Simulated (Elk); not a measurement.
## Collinear magnetic orders of NiI2 with Elk

Does NiI2 prefer parallel or opposed moments, or none?

Method: PBE with U = 6.00 eV on Ni d; all-electron APW+lo, Dirac cores, scalar-relativistic bands, in Elk 11.2.3 (patched build).

The database entry behind the starting cell differs from later determinations by our own check (c about 0.7 % short), so it need not match the best structure at ambient conditions.

## (1) Set-up

Symmetry: R-3m, No. 166, trigonal system. Conventional cell: a = 3.903 Å, b = 3.903 Å, c = 19.670 Å, α = 90.00°, β = 90.00°, γ = 120.00°. Ni has 6 I at 2.79 Å nearest. Nearest to I lie 3 Ni at 2.79 Å. Farther neighbours and most contacts between anions are not listed.

Coordinates:

```cif
data_structure
_symmetry_space_group_name_H-M 'P 1'
_symmetry_Int_Tables_number 1
_cell_length_a 6.9331
_cell_length_b 6.9331
_cell_length_c 6.9331
_cell_angle_alpha 32.697
_cell_angle_beta 32.697
_cell_angle_gamma 32.697
_cell_volume 86.50
loop_
_atom_site_label
_atom_site_type_symbol
_atom_site_fract_x
_atom_site_fract_y
_atom_site_fract_z
_atom_site_occupancy
Ni1 Ni 0.00000 0.00000 0.00000 1
I2 I 0.25000 0.25000 0.25000 1
I3 I 0.75000 0.75000 0.75000 1
```

## (2) Order 1, typed as ferro +

Parallel moments need no larger cell; this start tests for a ferromagnetic state only. A Hubbard term is added for the open shell, at a value in common use.

Moments are seeded by fields in the spheres (the last three columns under atoms), set against the wanted direction and reduced each loop.

Input file elk.in:

```
tasks
  0

xctype
  20

rgkmax
  7.0

nempty
  8

swidth
  0.001837

reducebf
  0.6

epsengy
  1e-05

maxscl
  100

lmaxi
  3

lmaxo
  10

lmaxapw
  10

spinpol
  .true.

sppath
  './'

avec
  3.68780053221 2.12915262994 12.39030429053
  -3.68780053221 2.12915262994 12.39030429053
  0.00000000000 -4.25830525989 12.39030429053

atoms
  2
  'Ni.in'
  1
  0.0000000000 0.0000000000 0.0000000000   0.000000 0.000000 -0.200000
  'I.in'
  2
  0.2500000000 0.2500000000 0.2500000000   0.000000 0.000000 0.000000
  0.7500000000 0.7500000000 0.7500000000   0.000000 0.000000 0.000000

ngridk
  8 8 8

dft+u
  1 1
  1 2 0.220496 0.000000
```

Command:

```bash
$ OMP_NUM_THREADS=16 elk
```

Numbers of over 12 decimals in the logs are rounded to 6 here.

What it wrote:

```text
Warning(init1): few empty states an atom for a second variation :    8.000000000
 they are its basis, with spin, DFT+U, afieldc (12 by default), in Hartree-Fock and RDMFT; 30 and more for pressures
Warning(linengy): could not find 2 linearisation energies in s.c. loop 7
Warning(gndstate): core states of species 1 leak from the muffin-tin :   0.2658246881E-03
Warning(gndstate): core states of species 2 leak from the muffin-tin :   0.2003770641E-03

--- INFO.OUT ---
┌─────────────────────────┐
│ Elk code version 11.2.3 │
└─────────────────────────┘

All units are atomic (Hartree, Bohr, etc.)

┌─────────────────────────────────────────────────┐
│ Ground-state run starting from atomic densities │
└─────────────────────────────────────────────────┘

Lattice vectors :
   3.687800532       2.129152630       12.39030429
  -3.687800532       2.129152630       12.39030429
   0.000000000      -4.258305260       12.39030429

Reciprocal lattice vectors :
  0.8518879007      0.4918377088      0.1690350013
 -0.8518879007      0.4918377088      0.1690350013
  0.3636932999E-17 -0.9836754176      0.1690350013

Unit cell volume      :    583.7238531
Brillouin zone volume :   0.4249444529

Muffin-tin inner radius fraction :   0.1000000000E-01

Nuclei treated as point charges

Species : 1 (Ni)
 parameters loaded from : Ni.in
 name : nickel
 nuclear charge    :   -28.00000000
 electronic charge :    28.00000000
 atomic mass :    106991.5231
 muffin-tin radius :    2.400000000
 number of radial points in muffin-tin :    993
 inner part over the whole radius :   0.9944305101E-02
 number on inner part of muffin-tin    :    701
 approximate nuclear radius :   0.7325707712E-04
 number of mesh points to nuclear radius :    335
 atomic positions (lattice), magnetic fields (Cartesian) :
  1 :   0.00000000  0.00000000  0.00000000    0.00000000  0.00000000 -0.20000000

Species : 2 (I)
 parameters loaded from : I.in
 name : iodine
 nuclear charge    :   -53.00000000
 electronic charge :    53.00000000
 atomic mass :    231332.6972
 muffin-tin radius :    2.600000000
 number of radial points in muffin-tin :   1193
 inner part over the whole radius :   0.9964907323E-02
 number on inner part of muffin-tin    :    851
 approximate nuclear radius :   0.9002358621E-04
 number of mesh points to nuclear radius :    431
 atomic positions (lattice), magnetic fields (Cartesian) :
  1 :   0.25000000  0.25000000  0.25000000    0.00000000  0.00000000  0.00000000
  2 :  -0.25000000 -0.25000000 -0.25000000    0.00000000  0.00000000  0.00000000

Total number of atoms per unit cell :    3
Total muffin-tin volume :    205.1501891
 ratio of muffin-tin to unit cell volume :   0.3514507553

Spin treatment :
 spin-polarised
 global magnetic field (Cartesian) :    0.000000000       0.000000000       0.000000000
 collinear magnetisation in z-direction

Number of Bravais lattice symmetries :   12
Number of crystal symmetries         :   12
Crystal has inversion symmetry
Real symmetric eigensolver will be used

k-point grid :      8     8     8
k-point offset :    0.000000000       0.000000000       0.000000000
k-point set is reduced with full crystal symmetry group
Total number of k-points :       65

Muffin-tin radius times maximum |G+k| :    7.000000000
 using average radius
Maximum |G+k| for APW functions       :    2.763157895
Maximum (1/2)|G+k|²                   :    3.817520776
Maximum |G| for potential and density :    12.00000000
Constant for pseudocharge density :    8
 order of it for each species :   15  15
 order of it for pair densities of each species (exact exchange by exxq0 0: 19) :    8  10
Radial integration step length :    1

G-vector grid sizes :     54    54    54
Number of G-vectors :    16961

Maximum angular momentum used for
 APW functions            :   10
 outer part of muffin-tin :   10
 inner part of muffin-tin :    3

Total nuclear charge    :   -134.0000000
Total core charge       :    84.00000000
Total valence charge    :    50.00000000
Total excess charge     :    0.000000000
Total electronic charge :    134.0000000

Effective Wigner radius, rₛ :    1.013144391

Number of empty states         :     24
Total number of valence states :    100
Total number of core states    :     84

Third-order local-orbitals added for an l without core states : T
Total number of local-orbitals :     52

Exchange-correlation functional :     20     0     0
 Perdew-Burke-Ernzerhof, Phys. Rev. Lett. 77, 3865 (1996)
 gradient requirement :    1
 generalised gradient approximation (GGA)

DFT+U calculation
 fully localised limit (FLL)
 see Phys. Rev. B 52, R5467 (1995)
 species : 1 (Ni), l = 2, U =   0.22049600, J =   0.00000000

Smearing type :    3
 Fermi-Dirac
Smearing width :   0.1837000000E-02
Effective electronic temperature (K) :    580.0787206

Mixing type :    3
 Broyden mixing, J. Phys. A: Math. Gen. 17, L317 (1984)

Kohn-Sham potential initialised from atomic data

┌──────────────────────────────┐
│ Self-consistent loop started │
└──────────────────────────────┘

┌─────────────────┐
│ Loop number : 1 │
└─────────────────┘

Energies :
 Fermi                       :     0.17458956915816E-01
 sum of occupied eigenvalues :     -9569.6734578736
 electron kinetic            :      16641.276519584
 core electron kinetic       :      16098.598953414
 Coulomb                     :     -31973.233600740
 Coulomb potential           :     -25625.665180669
 nuclear-nuclear             :     -1492.6514154299
 electron-nuclear            :     -35362.877600067
 Hartree                     :      4882.2954147569
 Madelung                    :     -19160.401010406
 xc potential                :     -585.24411771951
 xc effective B-field        :    -0.13114066429858E-01
 external B-field            :      0.000000
 exchange                    :     -420.52909688536
 correlation                 :     -7.080685
 DFT+U                       :     0.910899
 electron entropic           :    -0.95332325904168E-03
 total energy                :     -15758.656917157
 (external B-field energy excluded from total)

Density of states at Fermi energy :    85.92213824
 (states/Hartree/unit cell)

Estimated indirect band gap :   0.4983016621E-03
 from k-point 26 to k-point 57
Estimated direct band gap   :   0.1268997763E-02
 at k-point 46

Charges :
 core                        :    84.00000000
 valence                     :    50.00000000
 interstitial                :    5.169724813
 muffin-tins (core leakage)
  species : 1 (Ni)
   atom 1                    :    27.80328235     (  0.2566656208E-03)
  species : 2 (I)
   atom 1                    :    50.51349642     (  0.2022358324E-03)
   atom 2                    :    50.51349642     (  0.2022358324E-03)
 total in muffin-tins        :    128.8302752
 total calculated charge     :    133.9993362
 total charge                :    134.0000000
 error                       :   0.6638028614E-03

Moments :
 interstitial                :   0.1209867546
 muffin-tins
  species : 1 (Ni)
   atom 1                    :   0.6339113195
  species : 2 (I)
   atom 1                    :   0.1743808619
   atom 2                    :   0.1743808619
 total in muffin-tins        :   0.9826730433
 total moment                :    1.103659798

┌─────────────────┐
│ Loop number : 2 │
└─────────────────┘

Energies :
 Fermi                       :     0.95269086169276E-02
 sum of occupied eigenvalues :     -9570.2592226033
 electron kinetic            :      16643.170594019
 core electron kinetic       :      16098.529963378
 Coulomb                     :     -31975.441706252
 Coulomb potential           :     -25621.980537031
 nuclear-nuclear             :     -1492.6514154299
 electron-nuclear            :     -35371.029025329
 Hartree                     :      4888.2387345075
 Madelung                    :     -19164.451437736
 xc potential                :     -591.42486721980
 xc effective B-field        :    -0.55914079124829E-02
 external B-field            :      0.000000
 exchange                    :     -420.86987895306
 correlation                 :     -7.084977
 DFT+U                       :     0.974867
 electron entropic           :    -0.95346640002702E-03
 total energy                :     -15759.252055231
 (external B-field energy excluded from total)

Density of states at Fermi energy :    84.18186626
 (states/Hartree/unit cell)

Estimated indirect band gap :   0.1225376497E-03
 from k-point 9 to k-point 53
Estimated direct band gap   :   0.4206220478E-02
 at k-point 23

Charges :
 core                        :    84.00000000
 valence                     :    50.00000000
 interstitial                :    5.040454258
 muffin-tins (core leakage)
  species : 1 (Ni)
   atom 1                    :    28.13317065     (  0.2583118768E-03)
  species : 2 (I)
   atom 1                    :    50.41318755     (  0.2020688341E-03)
   atom 2                    :    50.41318755     (  0.2020688341E-03)
 total in muffin-tins        :    128.9595457
 total calculated charge     :    133.9993349
 total charge                :    134.0000000
 error                       :   0.6650595330E-03

Moments :
 interstitial                :   0.1258920118
 muffin-tins
  species : 1 (Ni)
   atom 1                    :   0.3666319814
  species : 2 (I)
   atom 1                    :   0.1725192219
   atom 2                    :   0.1725192219
 total in muffin-tins        :   0.7116704252
 total moment                :   0.8375624370

RMS change in Kohn-Sham potential (target) :    2.486740357     (  0.1000000000E-05)
Absolute change in total energy (target)   :   0.5951380738     (  0.1000000000E-04)

[... loops 3 to 35 left out ...]

┌──────────────────┐
│ Loop number : 36 │
└──────────────────┘

Energies :
 Fermi                       :     0.175364
 sum of occupied eigenvalues :     -9552.3564692343
 electron kinetic            :      16635.431644732
 core electron kinetic       :      16097.853027572
 Coulomb                     :     -31968.187176986
 Coulomb potential           :     -25630.821280466
 nuclear-nuclear             :     -1492.6514154299
 electron-nuclear            :     -35347.249621838
 Hartree                     :      4871.7138602818
 Madelung                    :     -19152.776536753
 xc potential                :     -556.87701071972
 xc effective B-field        :    -0.89822823969534E-01
 external B-field            :      0.000000
 exchange                    :     -419.88919546063
 correlation                 :     -7.063507
 DFT+U                       :     0.829905
 electron entropic           :    -0.28067351011940E-08
 total energy                :     -15758.878329800
 (external B-field energy excluded from total)

Density of states at Fermi energy :   0.5248130027E-04
 (states/Hartree/unit cell)

Estimated indirect band gap :   0.5017363975E-01
 from k-point 52 to k-point 17
Estimated direct band gap   :   0.6265810033E-01
 at k-point 34

Charges :
 core                        :    84.00000000
 valence                     :    50.00000000
 interstitial                :    5.261003571
 muffin-tins (core leakage)
  species : 1 (Ni)
   atom 1                    :    26.81851813     (  0.2658246688E-03)
  species : 2 (I)
   atom 1                    :    50.96023915     (  0.2003770661E-03)
   atom 2                    :    50.96023915     (  0.2003770661E-03)
 total in muffin-tins        :    128.7389964
 total calculated charge     :    133.9993303
 total charge                :    134.0000000
 error                       :   0.6697160062E-03

Moments :
 interstitial                :  -0.1198775663
 muffin-tins
  species : 1 (Ni)
   atom 1                    :   -1.592446837
  species : 2 (I)
   atom 1                    :  -0.1438381487
   atom 2                    :  -0.1438381487
 total in muffin-tins        :   -1.880123135
 total moment                :   -2.000000701

RMS change in Kohn-Sham potential (target) :   0.1076681276E-06 (  0.1000000000E-05)
Absolute change in total energy (target)   :   0.4114834155E-05 (  0.1000000000E-04)

Convergence targets achieved

┌──────────────────┐
│ Loop number : 37 │
└──────────────────┘

Energies :
 Fermi                       :     0.175365
 sum of occupied eigenvalues :     -9552.3564642239
 electron kinetic            :      16635.431635945
 core electron kinetic       :      16097.853029198
 Coulomb                     :     -31968.187163537
 Coulomb potential           :     -25630.821298764
 nuclear-nuclear             :     -1492.6514154299
 electron-nuclear            :     -35347.249576161
 Hartree                     :      4871.7138280545
 Madelung                    :     -19152.776514155
 xc potential                :     -556.87697845650
 xc effective B-field        :    -0.89823081126551E-01
 external B-field            :      0.000000
 exchange                    :     -419.88919366618
 correlation                 :     -7.063507
 DFT+U                       :     0.829905
 electron entropic           :    -0.28064590125945E-08
 total energy                :     -15758.878323443
 (external B-field energy excluded from total)

Density of states at Fermi energy :   0.5247578409E-04
 (states/Hartree/unit cell)

Estimated indirect band gap :   0.5017402217E-01
 from k-point 52 to k-point 17
Estimated direct band gap   :   0.6265849042E-01
 at k-point 34

Charges :
 core                        :    84.00000000
 valence                     :    50.00000000
 interstitial                :    5.261004328
 muffin-tins (core leakage)
  species : 1 (Ni)
   atom 1                    :    26.81851538     (  0.2658246881E-03)
  species : 2 (I)
   atom 1                    :    50.96024015     (  0.2003770641E-03)
   atom 2                    :    50.96024015     (  0.2003770641E-03)
 total in muffin-tins        :    128.7389957
 total calculated charge     :    133.9993303
 total charge                :    134.0000000
 error                       :   0.6697160257E-03

Moments :
 interstitial                :  -0.1198772379
 muffin-tins
  species : 1 (Ni)
   atom 1                    :   -1.592449324
  species : 2 (I)
   atom 1                    :  -0.1438370695
   atom 2                    :  -0.1438370695
 total in muffin-tins        :   -1.880123463
 total moment                :   -2.000000701

┌──────────────────────────────┐
│ Self-consistent loop stopped │
└──────────────────────────────┘

Warning : core states of species 1 leak from the muffin-tin :   0.2658246881E-03

Warning : core states of species 2 leak from the muffin-tin :   0.2003770641E-03

Wrote STATE.OUT
```

It took 7 min on 16 threads of Arm Neoverse V2, shared host; peak memory 2.1 GiB.

Spin moment in the muffin-tin sphere by atom:

| atom | spin moment in the muffin-tin sphere (μB) |
| --- | --- |
| Ni1 | -1.59 |
| I2 | -0.14 |
| I3 | -0.14 |

This step gave:

* density of states at the Fermi level: 1.93e-6 states/eV/cell
* moment between the spheres: -0.1199 μB
* magnetization: -2.000 μB
* final state: ferromagnetic

The seeded moments ended reversed as a whole, which leaves the pattern as it was.

After 37 cycles the largest moment stands at 1.59 μB.

(Part 1 of 2 ends here.)

[Logs and program files are shortened in this print: banners, set-up blocks, solver, clock and traceback lines can be left out without a mark of their own.]

[Logs are printed without paths, hosts, clocks, repeated set-up lines and the standing remarks that a program may print on its own settings, such as how far it seeks lower states.]

[Hosts, paths, dates, database ids (printed as entryN), source tags and the programs' standing remarks are cut or masked in the printed files.]

[Where a cell is said to come from a database of computed structures, the database is the Materials Project.]
